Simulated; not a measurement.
**H3CNO2: valence-band photoemission**

Aim: the valence spectrum of H3CNO2 from He I to hard X-rays, and which orbitals make each feature.

Method: DFT, LDA, plane-wave PAW, default files, scalar-relativistic, in the first sound run; inputs show where later runs differ.

Most raw output is cut from this account.

**1. The structure**

It takes space group P2_1 (No. 4, monoclinic). Conventional cell: a = 3.689 Å, b = 13.617 Å, c = 5.539 Å, α = 90.00°, β = 108.85°, γ = 90.00°. Nearest to O lie 1 C at 1.24 Å. O has 1 C at 1.25 Å nearest. O has 1 H at 1.18 Å and 1 C at 1.30 Å nearest. O has 1 H at 1.25 Å and 1 C at 1.29 Å nearest. Nearest to N lie 3 H at 1.05 to 1.06 Å and 1 N at 1.45 Å. Nearest to N lie 2 H at 1.03 Å and 1 N at 1.45 Å. Farther neighbours and most contacts between anions are not listed.

**2. The base run**

First the ground state, then the DOS by atom and shell, which the cross sections turn into spectra. The DOS is taken on a denser mesh than the density.

input.yaml

```yaml
crystal:
  lattice:
    - [3.6891492601, 0.0, 0.0]
    - [0.0, 13.616737, 0.0]
    - [-1.7900024107, 0.0, 5.2417892609]
  atoms:
    - { symbol: O, position: [0.561864, 0.612677, 0.653841] }
    - { symbol: O, position: [0.438136, 0.112677, 0.346159] }
    - { symbol: O, position: [0.41655, 0.384942, 0.327431] }
    - { symbol: O, position: [0.58345, 0.884942, 0.672569] }
    - { symbol: O, position: [0.837415, 0.464755, 0.780119] }
    - { symbol: O, position: [0.162585, 0.964755, 0.219881] }
    - { symbol: O, position: [0.16062, 0.53512, 0.19811] }
    - { symbol: O, position: [0.83938, 0.03512, 0.80189] }
    - { symbol: "N", position: [0.858647, 0.250722, 0.698182] }
    - { symbol: "N", position: [0.141353, 0.750722, 0.301818] }
    - { symbol: "N", position: [0.689153, 0.250537, 0.90002] }
    - { symbol: "N", position: [0.310847, 0.750537, 0.09998] }
    - { symbol: C, position: [0.607772, 0.523935, 0.618088] }
    - { symbol: C, position: [0.392228, 0.023935, 0.381912] }
    - { symbol: C, position: [0.379437, 0.474838, 0.360052] }
    - { symbol: C, position: [0.620563, 0.974838, 0.639948] }
    - { symbol: H, position: [0.993498, 0.499712, 0.982545] }
    - { symbol: H, position: [0.006502, 0.999712, 0.017455] }
    - { symbol: H, position: [0.241306, 0.687396, 0.411773] }
    - { symbol: H, position: [0.758694, 0.187396, 0.588227] }
    - { symbol: H, position: [0.747541, 0.311724, 0.58215] }
    - { symbol: H, position: [0.252459, 0.811724, 0.41785] }
    - { symbol: H, position: [0.217926, 0.688036, 0.99475] }
    - { symbol: H, position: [0.782074, 0.188036, 0.00525] }
    - { symbol: H, position: [0.796152, 0.310148, 0.014035] }
    - { symbol: H, position: [0.203848, 0.810148, 0.985965] }
    - { symbol: H, position: [0.162987, 0.252458, 0.765953] }
    - { symbol: H, position: [0.837013, 0.752458, 0.234047] }
kpoints:
  mp_grid: { grid: [6, 2, 4] }
  band_path:
    path:
      - [0.0, 0.0, 0.0]
      - [0.0, 0.5, 0.0]
      - [0.0, 0.5, 0.5]
      - [0.0, 0.0, 0.5]
      - [0.0, 0.0, 0.0]
      - [-0.5, 0.0, 0.5]
      - [-0.5, 0.5, 0.5]
      - [0.0, 0.5, 0.0]
      - [-0.5, 0.5, 0.0]
      - [-0.5, 0.0, 0.0]
    npoints: 6
scf:
  occupations: { method: fermi_dirac, width: 0.02 }
  n_extra_bands: 40
hamiltonian:
  xc: lda
  pseudopotentials: { kind: paw }
output:
  forces: true
  stress: true
  dos:
    projected:
      site_lists:
        O: [0, 1, 2, 3, 4, 5, 6, 7]
        "N": [8, 9, 10, 11]
        C: [12, 13, 14, 15]
        H: [16, 17, 18, 19, 20, 21, 22, 23, 24, 25, 26, 27]
    de: 0.05
    e_range: [-30, 12]
    nscf_kmesh: { grid: [10, 4, 8] }
  fatbands: true
```

Launch:

```
dft run input.yaml --threads 4 --pin off --max-ram 8192MiB --backend cpu --events-out ev --progress --plain --runs-dir out
```

Wall time 2.4 min (4 threads of Arm Neoverse V2, shared host); peak memory 1.8 GiB; 9.5 min of CPU time.

Numbers from this step:

- free energy: -7096.4364 eV
- Fermi energy: 1.877 eV
- symmetry operations: 2
- pressure: -5.035 GPa
- gap on the k-mesh: 2.829 eV
- zero of energy: valence-band maximum
- share of occupied states in no projected shell: 0.0092 of the occupied states in the window
- gap on the path: 2.829 eV
- least direct gap on the path: 3.273 eV
- valence top on path: 0 eV

The electronic bands at the labelled points (eV, zero at the valence-band maximum; v1 is the highest filled band, c1 the lowest empty one):

```tsv
point	v4	v3	v2	v1	c1	c2	c3	c4
Γ	-1.63	-1.46	-0.56	-0.45	3.08	3.13	5.08	5.85
halfway	-1.63	-1.50	-0.55	-0.46	3.09	3.12	5.14	5.58
Z	-1.60	-1.60	-0.50	-0.50	3.10	3.10	5.32	5.32
halfway	-1.30	-1.30	-0.41	-0.41	3.20	3.20	5.40	5.40
D	-0.70	-0.70	-0.29	-0.29	3.30	3.30	5.42	5.42
halfway	-0.72	-0.69	-0.30	-0.27	3.28	3.31	5.33	5.48
B	-0.72	-0.69	-0.31	-0.26	3.27	3.32	5.29	5.50
halfway	-1.35	-1.25	-0.44	-0.37	3.18	3.22	5.19	5.74
Γ	-1.63	-1.46	-0.56	-0.45	3.08	3.13	5.08	5.85
halfway	-1.33	-1.29	-0.53	-0.47	3.00	3.10	5.51	5.68
A	-0.57	-0.51	-0.48	-0.44	2.83	3.00	5.94	6.33
halfway	-0.57	-0.53	-0.47	-0.45	2.85	2.98	5.99	6.25
E	-0.55	-0.55	-0.45	-0.45	2.92	2.92	6.11	6.11
halfway	-1.30	-1.30	-0.50	-0.50	3.05	3.05	5.60	5.60
Z	-1.60	-1.60	-0.50	-0.50	3.10	3.10	5.32	5.32
halfway	-1.24	-1.24	-0.40	-0.40	3.24	3.24	5.98	5.98
C2	-0.61	-0.61	-0.08	-0.08	3.33	3.33	6.31	6.31
halfway	-0.69	-0.48	-0.17	-0.02	3.32	3.35	6.22	6.42
Y2	-0.71	-0.40	-0.24	0.00	3.31	3.36	6.18	6.47
```

Of the projections kept (O s, O p, N s, N p, C s, C p, H s, not projected), the largest for each band there; the rest of the weight can lie on other orbitals:

```tsv
point	v4	v3	v2	v1	c1	c2	c3	c4
Γ	O p 0.98	O p 0.88	O p 0.89	O p 0.88	O p 0.48	O p 0.49	H s 0.41	not projected 0.46
Z	O p 0.91	O p 0.91	O p 0.88	O p 0.88	O p 0.49	O p 0.49	H s 0.40	H s 0.40
D	O p 0.94	O p 0.94	O p 0.85	O p 0.85	O p 0.50	O p 0.50	H s 0.26	H s 0.26
B	O p 0.92	O p 0.95	O p 0.86	O p 0.84	O p 0.50	O p 0.50	H s 0.28	not projected 0.25
Γ	O p 0.98	O p 0.88	O p 0.89	O p 0.88	O p 0.48	O p 0.49	H s 0.41	not projected 0.46
A	N p 0.47	O p 0.86	N p 0.81	O p 0.50	O p 0.46	O p 0.50	not projected 0.24	N p 0.29
```

The DOS has structure finer than the step of the table below, so its rows give means over 2 eV, whole bins alone (the curve runs from -23.2 to 13.3 eV). Peaks (eV: height): total -8.5: 17.9, -6.4: 17.5, -2.0: 20.6, -1.6: 21.6; O 2p -6.4: 8.45, -2.0: 18.3, -1.6: 18.7, -0.5: 11.7; N 2p -8.5: 10.7, -7.1: 7.25, -4.9: 4.81, -2.3: 3.00; C 2p -19.2: 3.95, -18.5: 3.93, 3.2: 5.27, 6.6: 5.79; H 1s -14.2: 4.04, -8.5: 4.12, 10.1: 3.96, 10.7: 3.79.

DOS against E, zero at the valence-band maximum; means over each step; 7 of 8 lines; values in states/eV/cell:

```tsv
E (eV)	total	O 2p	N 2p	C 2p	H 1s	O 2s	C 2s
-22	2.02	0.187	0.00145	0.0275	0.0899	1.08	0.615
-20	5.78	0.224	0.170	0.794	0.567	2.29	0.395
-18	2.19	0.0630	0.00522	0.578	0.0361	1.46	0.00984
-16	0	0	0	0	0	0	0
-14	2.00	0.00451	0.343	0.00133	0.587	0.00145	0.00127
-12	0.769	0.226	0.00114	0.241	0.0638	0.0799	0.148
-10	1.41	0.400	0.00567	0.462	0.0965	0.181	0.243
-8	7.09	1.34	3.52	0.365	1.34	0.268	0.129
-6	8.99	4.11	1.49	1.66	0.622	0.884	0.0803
-4	5.60	3.26	0.754	0.804	0.378	0.310	0.0286
-2	8.76	6.97	1.16	0.171	0.164	0.0304	0.0520
0	3.38	2.38	0.654	0.115	0.0459	0.00562	0.0751
2	0.214	0.103	0.00140	0.0877	0.00483	1.6e-4	7.2e-5
4	1.79	0.893	0.00431	0.795	0.0131	0.00111	5.6e-4
6	4.86	0.611	0.530	1.27	0.811	0.112	0.0728
8	6.56	0.184	1.03	0.332	1.47	0.165	0.170
10	9.33	0.257	1.13	0.315	2.56	0.177	0.484
12	8.85	0.558	0.367	0.812	1.28	0.214	0.678
```

Sums over each group's atoms; a table of it gives point samples, which can step over narrow peaks. DOS of the group against E, zero at the valence-band maximum; values in states/eV:

```tsv
E (eV)	O: O 2p	N: N 2p	C: C 2p	H: H 1s	O: O 2s	C: C 2s	N: N 2s
-22	0	0	0	0	0	0	0
-21	0.236	9.9e-4	0.383	0.159	1.83	0.575	4.5e-4
-20	0	0	0	0	0	0	0
-19	0.213	0.148	1.76	0.390	3.65	0.0487	1.05
-18	0	0	0	0	0	0	0
-17	0	0	0	0	0	0	0
-16	0	0	0	0	0	0	0
-15	0	0	0	0	0	0	0
-14	0.0221	1.66	0.00657	2.81	0.00715	0.00639	4.99
-13	0	0	0	0	0	0	0
-12	0	0	0	0	0	0	0
-11	1.11	0.00580	1.22	0.306	0.417	0.727	0.00129
-10	0.135	0.00178	0.304	0.0135	0.127	0.141	3.7e-4
-9	1.20	0.0857	0.224	0.398	0.118	0.154	0.00126
-8	0.811	2.63	0.263	1.00	0.173	0.0987	0.0135
-7	2.28	5.02	0.637	1.54	0.523	0.101	0.0830
-6	5.85	1.84	2.47	0.545	1.42	0.142	0.0462
-5	1.97	2.89	0.342	1.43	0.504	0.0298	0.00942
-4	2.35	0.0379	1.07	0.0144	0.00714	4.2e-4	7.8e-4
-3	1.99	0.0134	0.185	0.0945	0.215	0.0593	0.00124
-2	14.1	1.47	0.330	0.249	0.0306	0.0871	0.211
-1	3.05	1.59	0.153	0.117	0.0170	0.0620	0.154
0	0.482	0.214	0.0277	0.00704	4.7e-4	0.0195	0.0181
1	0	0	0	0	0	0	0
2	0	0	0	0	0	0	0
3	2.77	0.0218	2.46	0.0722	0.00337	0.00229	0.0277
4	0	0	0	0	0	0	0
5	0.00302	0.00978	0.00659	0.0642	0.0114	0.00492	0.0273
6	0.248	0.482	0.519	0.722	0.0786	0.0453	0.507
7	0.375	0.970	0.725	0.853	0.124	0.0960	0.584
8	0.182	1.18	0.294	1.65	0.137	0.124	0.366
9	0.197	1.19	0.329	2.08	0.197	0.223	0.170
10	0.253	1.21	0.268	3.05	0.189	0.375	0.154
11	0.402	0.837	0.639	2.18	0.195	0.993	0.177
12	0.736	0.359	0.871	1.57	0.306	0.755	0.177
13	0.715	0.214	1.15	0.846	0.210	0.400	0.0810
```

Simulated valence spectra by photon energy, shown to 13 eV, since a deeper line would dwarf them at some energies; the 100 % can be that line's tail at the edge; this run's widths, added to any smearing of the DOS itself: Gaussian 0.3 eV, Lorentzian 0.1 eV plus 0.08 an eV of depth. Table of intensity by binding energy, zero at the valence-band maximum; values in % of the maximum within 13 eV:

```tsv
binding energy (eV)	21.2 eV	60 eV	150 eV	1486.7 eV	5414.7 eV
-1.0	1.52	1.45	1.53	2.18	1.84
-0.5	2.56	2.45	2.52	3.17	2.43
0.0	13.7	13.2	13.2	13.2	7.92
0.5	52.9	51.1	51.0	48.3	27.1
1.0	40.2	37.5	37.2	36.4	21.6
1.5	83.7	83.3	83.1	72.3	35.5
2.0	85.8	84.9	85.0	76.1	39.2
2.5	25.1	23.4	23.6	25.7	17.5
3.0	19.6	19.4	20.7	30.4	26.2
3.5	27.8	27.6	29.7	45.6	40.4
4.0	30.8	27.4	27.7	33.8	25.9
4.5	40.3	33.6	33.7	44.5	36.6
5.0	42.0	34.0	35.3	58.5	55.2
5.5	52.2	44.7	48.0	87.0	85.0
6.0	54.9	47.3	51.5	99.1	99.1
6.5	44.9	37.6	40.5	76.6	76.2
7.0	40.2	31.1	31.7	54.3	52.1
7.5	34.3	25.5	25.6	42.0	39.7
8.0	35.2	24.7	23.6	33.7	29.9
8.5	36.3	25.0	23.5	31.1	26.2
9.0	19.2	14.2	14.2	22.3	20.4
9.5	9.44	7.47	8.09	16.6	16.9
10.0	8.06	6.80	8.23	22.2	24.2
10.5	9.16	8.18	10.4	30.1	33.2
11.0	8.35	8.25	10.5	30.3	33.3
11.5	-	5.50	7.13	21.2	23.5
12.0	-	3.16	4.35	14.3	16.2
12.5	-	2.52	3.78	14.1	16.2
```

Maxima picked by a test of local sharpness, so broad peaks and shoulders can be missing; peaks within 0.45 eV of a curve's cut are left out. Valence peaks, by row:

```tsv
photon energy (eV)	binding energy (eV)	height (% of the maximum within 13 eV)	main shell	its share (%)
21.2	10.59	9.199	C 2p	39.43
21.2	8.336	38.41	N 2p	61.29
21.2	7.036	40.36	N 2p	47.03
21.2	5.886	55.39	O 2p	54.67
21.2	3.586	28.36	O 2p	80.75
21.2	1.736	100	O 2p	86.56
21.2	0.4361	55.51	O 2p	78.91
60	19.19	12.76	O 2s	44.29
60	14.04	6.137	N 2s	50.68
60	10.79	8.459	O 2p	48.36
60	8.336	26.35	N 2p	58.99
60	5.836	47.85	O 2p	66.89
60	3.586	27.94	O 2p	86.33
60	1.736	100	O 2p	91.16
60	0.4361	54.03	O 2p	85.37
150	19.14	29.78	O 2s	63.64
150	14.04	11.14	N 2s	71.47
150	10.84	10.75	O 2p	38.33
150	8.336	24.64	N 2p	51.04
150	5.886	52.14	O 2p	61.35
150	3.536	30.11	O 2p	80.55
150	1.736	100	O 2p	91.4
150	0.4361	54.1	O 2p	85.49
1487	20.64	128.4	O 2s	80.17
1487	19.09	168.5	O 2s	76.22
1487	14.04	49.15	N 2s	83.57
1487	10.79	31.1	O 2s	56.25
1487	5.886	100	O 2s	65.8
1487	3.536	46.14	O 2s	53.58
1487	1.736	86.9	O 2p	81.39
1487	0.4361	50.72	O 2p	70.57
5415	20.64	159.5	O 2s	82.78
5415	19.09	209.9	O 2s	78.46
5415	14.04	57.25	N 2s	84.3
5415	10.79	34.27	O 2s	65.48
5415	5.936	100	O 2s	84.48
5415	3.536	40.91	O 2s	77.52
5415	1.786	42.62	O 2p	61.87
5415	0.4361	27.9	O 2p	48.18
```

The intensity has structure finer than the step of the table below, so its rows give means over 1 eV, whole bins alone (the curve runs from -23.2 to 1.44 eV). Peaks (eV: height): O K -5.9: 38.3, -1.8: 99.9; O K, E along x -4.3: 51.0, -1.8: 159; O K, E along y -5.9: 61.1, -3.5: 51.3, -1.7: 48.1; O K, E along z -1.8: 93.3, -0.5: 97.6; N K -8.3: 99.9, -0.8: 50.8.

Shapes are the site's partial DOS without matrix elements, which overweights lines from ligand s bands. Table of intensity by emission energy less the core level's binding energy, zero at the valence-band maximum; means over each step; 7 of 12 lines; values in % of the unpolarised maximum:

```tsv
emission energy less the core level's binding energy (eV)	O K	O K, E along x	O K, E along y	O K, E along z	N K	N K, E along x	N K, E along y
-22	1.32	0.412	2.92	0.626	0.713	1.02	0.312
-21	1.84	0.557	4.13	0.832	1.35	2.16	0.364
-20	1.44	0.416	3.20	0.699	3.19	5.59	0.416
-19	1.19	0.316	2.59	0.667	3.77	6.54	0.496
-18	0.771	0.243	1.57	0.500	1.96	2.93	0.538
-17	0.454	0.197	0.791	0.374	1.47	1.69	0.626
-16	0.383	0.202	0.556	0.391	1.98	1.79	0.776
-15	0.418	0.238	0.518	0.498	4.90	3.83	1.01
-14	0.540	0.304	0.579	0.736	10.0	7.28	1.37
-13	0.799	0.418	0.657	1.32	5.04	3.73	1.98
-12	1.91	0.810	0.975	3.94	3.34	2.65	3.19
-11	4.53	1.70	1.79	10.1	4.57	3.65	6.11
-10	4.19	1.77	2.49	8.31	10.2	7.72	16.6
-9	7.29	3.14	5.91	12.8	48.9	34.0	91.4
-8	10.7	4.97	12.2	14.9	91.9	102	102
-7	19.3	11.3	30.0	16.7	74.5	61.5	36.1
-6	35.7	28.7	56.9	21.4	51.0	22.8	65.2
-5	28.9	31.3	38.3	17.1	52.3	9.71	124
-4	28.6	37.1	32.8	15.8	17.9	5.12	41.8
-3	23.8	16.6	36.7	17.9	11.9	18.6	8.46
-2	75.1	116	38.2	70.8	44.1	88.1	13.0
-1	50.8	49.4	36.9	66.0	46.9	101	9.16
0	22.3	11.0	8.46	47.6	17.4	35.4	5.08
```

Shapes are the site's partial DOS without matrix elements, which overweights lines from ligand s bands. Emission peaks, by row, the first 40 of 60 rows:

```tsv
line	energy (eV)	height (%)
O K	-5.786	38.32
O K	-4.286	29.63
O K	-3.586	28.46
O K	-1.736	100
O K	-0.4861	46.8
O K, E along x	-5.736	32.05
O K, E along x	-4.286	51.13
O K, E along x	-1.736	159
O K, E along x	-0.4861	21.15
O K, E along y	-5.886	61.14
O K, E along y	-3.436	51.43
O K, E along y	-1.636	48.15
O K, E along z	-10.89	11.09
O K, E along z	-8.536	15.38
O K, E along z	-5.636	22.76
O K, E along z	-3.486	18.43
O K, E along z	-1.786	93.38
O K, E along z	-0.4361	98.47
N K	-14.04	11.2
N K	-8.286	100
N K	-7.236	83.58
N K	-4.936	58.1
N K	-2.036	47.74
N K	-0.7861	51.02
N K, E along x	-19.39	7.777
N K, E along x	-14.09	8.12
N K, E along x	-7.886	113.8
N K, E along x	-2.086	97.09
N K, E along x	-0.7861	114.8
N K, E along y	-8.486	162.2
N K, E along y	-4.886	148.1
N K, E along y	-1.686	18.45
N K, E along y	-0.4361	9.946
N K, E along z	-14.04	24.13
N K, E along z	-7.086	148.3
N K, E along z	-2.086	34.04
N K, E along z	-0.8361	31.58
C K	-18.94	43.6
C K	-10.74	34.92
C K	-5.886	100
```

The spectra weight each projected shell by its atomic cross section (Dirac–Hartree–Slater) and angular factor, for unpolarised light with the analyser at 45° from the beam. Broadening, on top of any smearing of the DOS itself: a Gaussian of 0.3 eV and a Lorentzian of 0.1 eV plus 0.08 times the binding energy (full widths), Fermi edge at 20 K. Curves are cut 10 eV under the photon energy, above any shell that the free atom's threshold puts out of reach, or at the lower edge of the window: 11.2 eV at 21.2 eV, 23.2 eV at 60 eV, 23.2 eV at 150 eV, 23.2 eV at 1486.7 eV and 23.2 eV at 5414.7 eV. Dipole terms alone, which is rough above 3 keV; no background, satellites or final-state effects.

How the area divides among the shells (%):

```tsv
shell	21.2 eV	60 eV	150 eV	1486.7 eV	5414.7 eV
C 2s	0.4	2.2	3.6	5.5	5.4
C 2p	10.9	6.0	3.3	0.7	0.2
H 1s	4.8	1.2	0.5	0.1	0.1
N 2s	0.0	3.5	7.4	14.8	16.1
N 2p	25.7	17.5	11.6	2.8	0.9
O 2s	0.0	8.6	23.3	60.9	72.1
O 2p	58.2	61.1	50.2	15.1	5.2
```

At this level the gap is 2.83 eV on the path.

**3. With r²SCAN**

This step: DFT, r2SCAN, plane-wave PAW, default files, scalar-relativistic.

The run is repeated with r²SCAN on the same cell, to see how much the levels hang on the functional.

Edit input.yaml of step 2 so:

```diff
@@ -53,3 +53,3 @@
 hamiltonian:
-  xc: lda
+  xc: r2scan
   pseudopotentials: { kind: paw }
```

Wall time 3.9 min (4 threads); peak memory 2.5 GiB.

Numbers from this step:

- free energy: -7284.5505 eV
- Fermi energy: 2.016 eV
- pressure: -4.156 GPa
- gap on the k-mesh: 3.421 eV
- share of occupied states in no projected shell: 0.0095 of the occupied states in the window
- gap on the path: 3.421 eV
- least direct gap on the path: 3.856 eV

Electronic bands along the path, in eV, zero at the valence-band maximum; v1 is the highest filled band, c1 the lowest empty one:

```tsv
point	v4	v3	v2	v1	c1	c2	c3
Γ	-1.54	-1.42	-0.51	-0.40	3.66	3.70	5.94
halfway	-1.54	-1.46	-0.49	-0.41	3.67	3.70	6.00
Z	-1.53	-1.53	-0.45	-0.45	3.68	3.68	6.19
halfway	-1.23	-1.23	-0.35	-0.35	3.78	3.78	6.24
D	-0.64	-0.64	-0.21	-0.21	3.87	3.87	6.20
halfway	-0.65	-0.64	-0.23	-0.19	3.86	3.89	6.12
B	-0.65	-0.64	-0.24	-0.18	3.85	3.90	6.08
halfway	-1.28	-1.19	-0.39	-0.32	3.75	3.80	6.03
Γ	-1.54	-1.42	-0.51	-0.40	3.66	3.70	5.94
halfway	-1.43	-1.39	-0.48	-0.42	3.58	3.68	6.31
A	-0.62	-0.56	-0.46	-0.43	3.42	3.59	6.75
halfway	-0.61	-0.57	-0.45	-0.44	3.44	3.56	6.79
E	-0.59	-0.59	-0.44	-0.44	3.50	3.50	6.90
halfway	-1.39	-1.39	-0.45	-0.45	3.63	3.63	6.38
Z	-1.53	-1.53	-0.45	-0.45	3.68	3.68	6.19
halfway	-1.22	-1.22	-0.35	-0.35	3.81	3.81	6.83
C2	-0.57	-0.57	-0.07	-0.07	3.90	3.90	7.27
halfway	-0.61	-0.50	-0.13	-0.02	3.88	3.92	7.17
Y2	-0.63	-0.46	-0.17	0.00	3.88	3.93	7.13
```

Of the projections kept (O s, O p, N s, N p, C s, C p, H s, not projected), the largest for each band there; the rest of the weight can lie on other orbitals:

```tsv
point	v4	v3	v2	v1	c1	c2	c3
Γ	O p 0.98	O p 0.90	O p 0.89	O p 0.88	C p 0.50	C p 0.50	H s 0.43
Z	O p 0.96	O p 0.96	O p 0.89	O p 0.89	C p 0.50	C p 0.50	H s 0.42
D	O p 0.95	O p 0.95	O p 0.84	O p 0.84	C p 0.49	C p 0.49	H s 0.25
B	O p 0.94	O p 0.96	O p 0.85	O p 0.83	C p 0.49	C p 0.49	H s 0.28
Γ	O p 0.98	O p 0.90	O p 0.89	O p 0.88	C p 0.50	C p 0.50	H s 0.43
A	N p 0.77	N p 0.83	O p 0.89	O p 0.81	O p 0.45	O p 0.49	N p 0.25
```

The DOS has structure finer than the step of the table below, so its rows give means over 2 eV, whole bins alone (the curve runs from -24.5 to 13.6 eV). Peaks (eV: height): total -8.8: 19.1, -6.7: 18.3, -1.9: 24.4, -1.5: 20.0; O 2p -6.7: 9.39, -1.9: 21.6, -1.5: 18.6, -0.4: 11.1; N 2p -8.8: 11.5, -7.9: 4.01, -7.2: 7.68, -5.1: 3.98; C 2p -20.4: 3.74, -6.7: 3.35, 3.8: 6.34, 7.5: 6.85; H 1s -15.0: 3.82, -8.8: 4.40, 11.1: 4.08, 11.5: 3.44.

Table of DOS by E, zero at the valence-band maximum; means over each step; 7 of 8 lines; values in states/eV/cell:

```tsv
E (eV)	total	O 2p	N 2p	C 2p	H 1s	O 2s	C 2s
-22	3.89	0.303	0.00167	0.246	0.127	2.24	0.934
-20	6.00	0.108	0.157	1.08	0.544	2.69	0.0309
-18	0	0	0	0	0	0	0
-16	1.43	0.00223	0.231	7.5e-4	0.415	9.8e-4	7.4e-4
-14	0.566	0.00104	0.0946	4.0e-4	0.154	4.9e-4	4.3e-4
-12	1.50	0.403	0.00262	0.471	0.101	0.192	0.310
-10	1.05	0.393	0.0383	0.232	0.111	0.119	0.144
-8	7.35	1.32	3.80	0.325	1.35	0.286	0.125
-6	9.31	4.19	1.63	1.70	0.758	0.806	0.0757
-4	4.73	3.19	0.294	0.765	0.165	0.238	0.0248
-2	8.67	6.85	1.24	0.154	0.160	0.0186	0.0445
0	3.38	2.47	0.567	0.125	0.0416	0.00518	0.0744
2	0	0	0	0	0	0	0
4	2.00	0.965	0.00503	0.917	0.0163	0.00111	5.9e-4
6	1.57	0.0472	0.265	0.107	0.434	0.0526	0.0312
8	6.37	0.624	0.856	1.35	1.16	0.133	0.123
10	7.53	0.184	1.06	0.279	1.97	0.160	0.272
12	9.69	0.423	0.801	0.575	2.17	0.186	0.740
```

Side by side:

```tsv
quantity	this run	base run	difference
gap on the path (eV)	3.4211	2.8289	0.592
least direct gap on the path (eV)	3.856	3.2731	0.583
gap on the k-mesh (eV)	3.4211	2.8289	0.592
```

One result that differs is the gap on the k-mesh, 3.42 eV against 2.83 eV.

At this level the gap is 3.42 eV on the path.

[end of part 1 of 2]

[Logs are printed without paths, hosts, clocks, repeated set-up lines and the standing remarks that a program may print on its own settings, such as how far it seeks lower states.]

[Hosts, paths, dates, database ids (printed as entryN), source tags and the programs' standing remarks are cut or masked in the printed files.]

[Maps of the electrostatic potential energy from the program leave out the sawtooth potential of an applied field or a dipole correction, so their vacuum need not be flat; work functions include it.]

[Peak lists hold at most the 14 tallest peaks of each spectrum; further lines can be left out.]
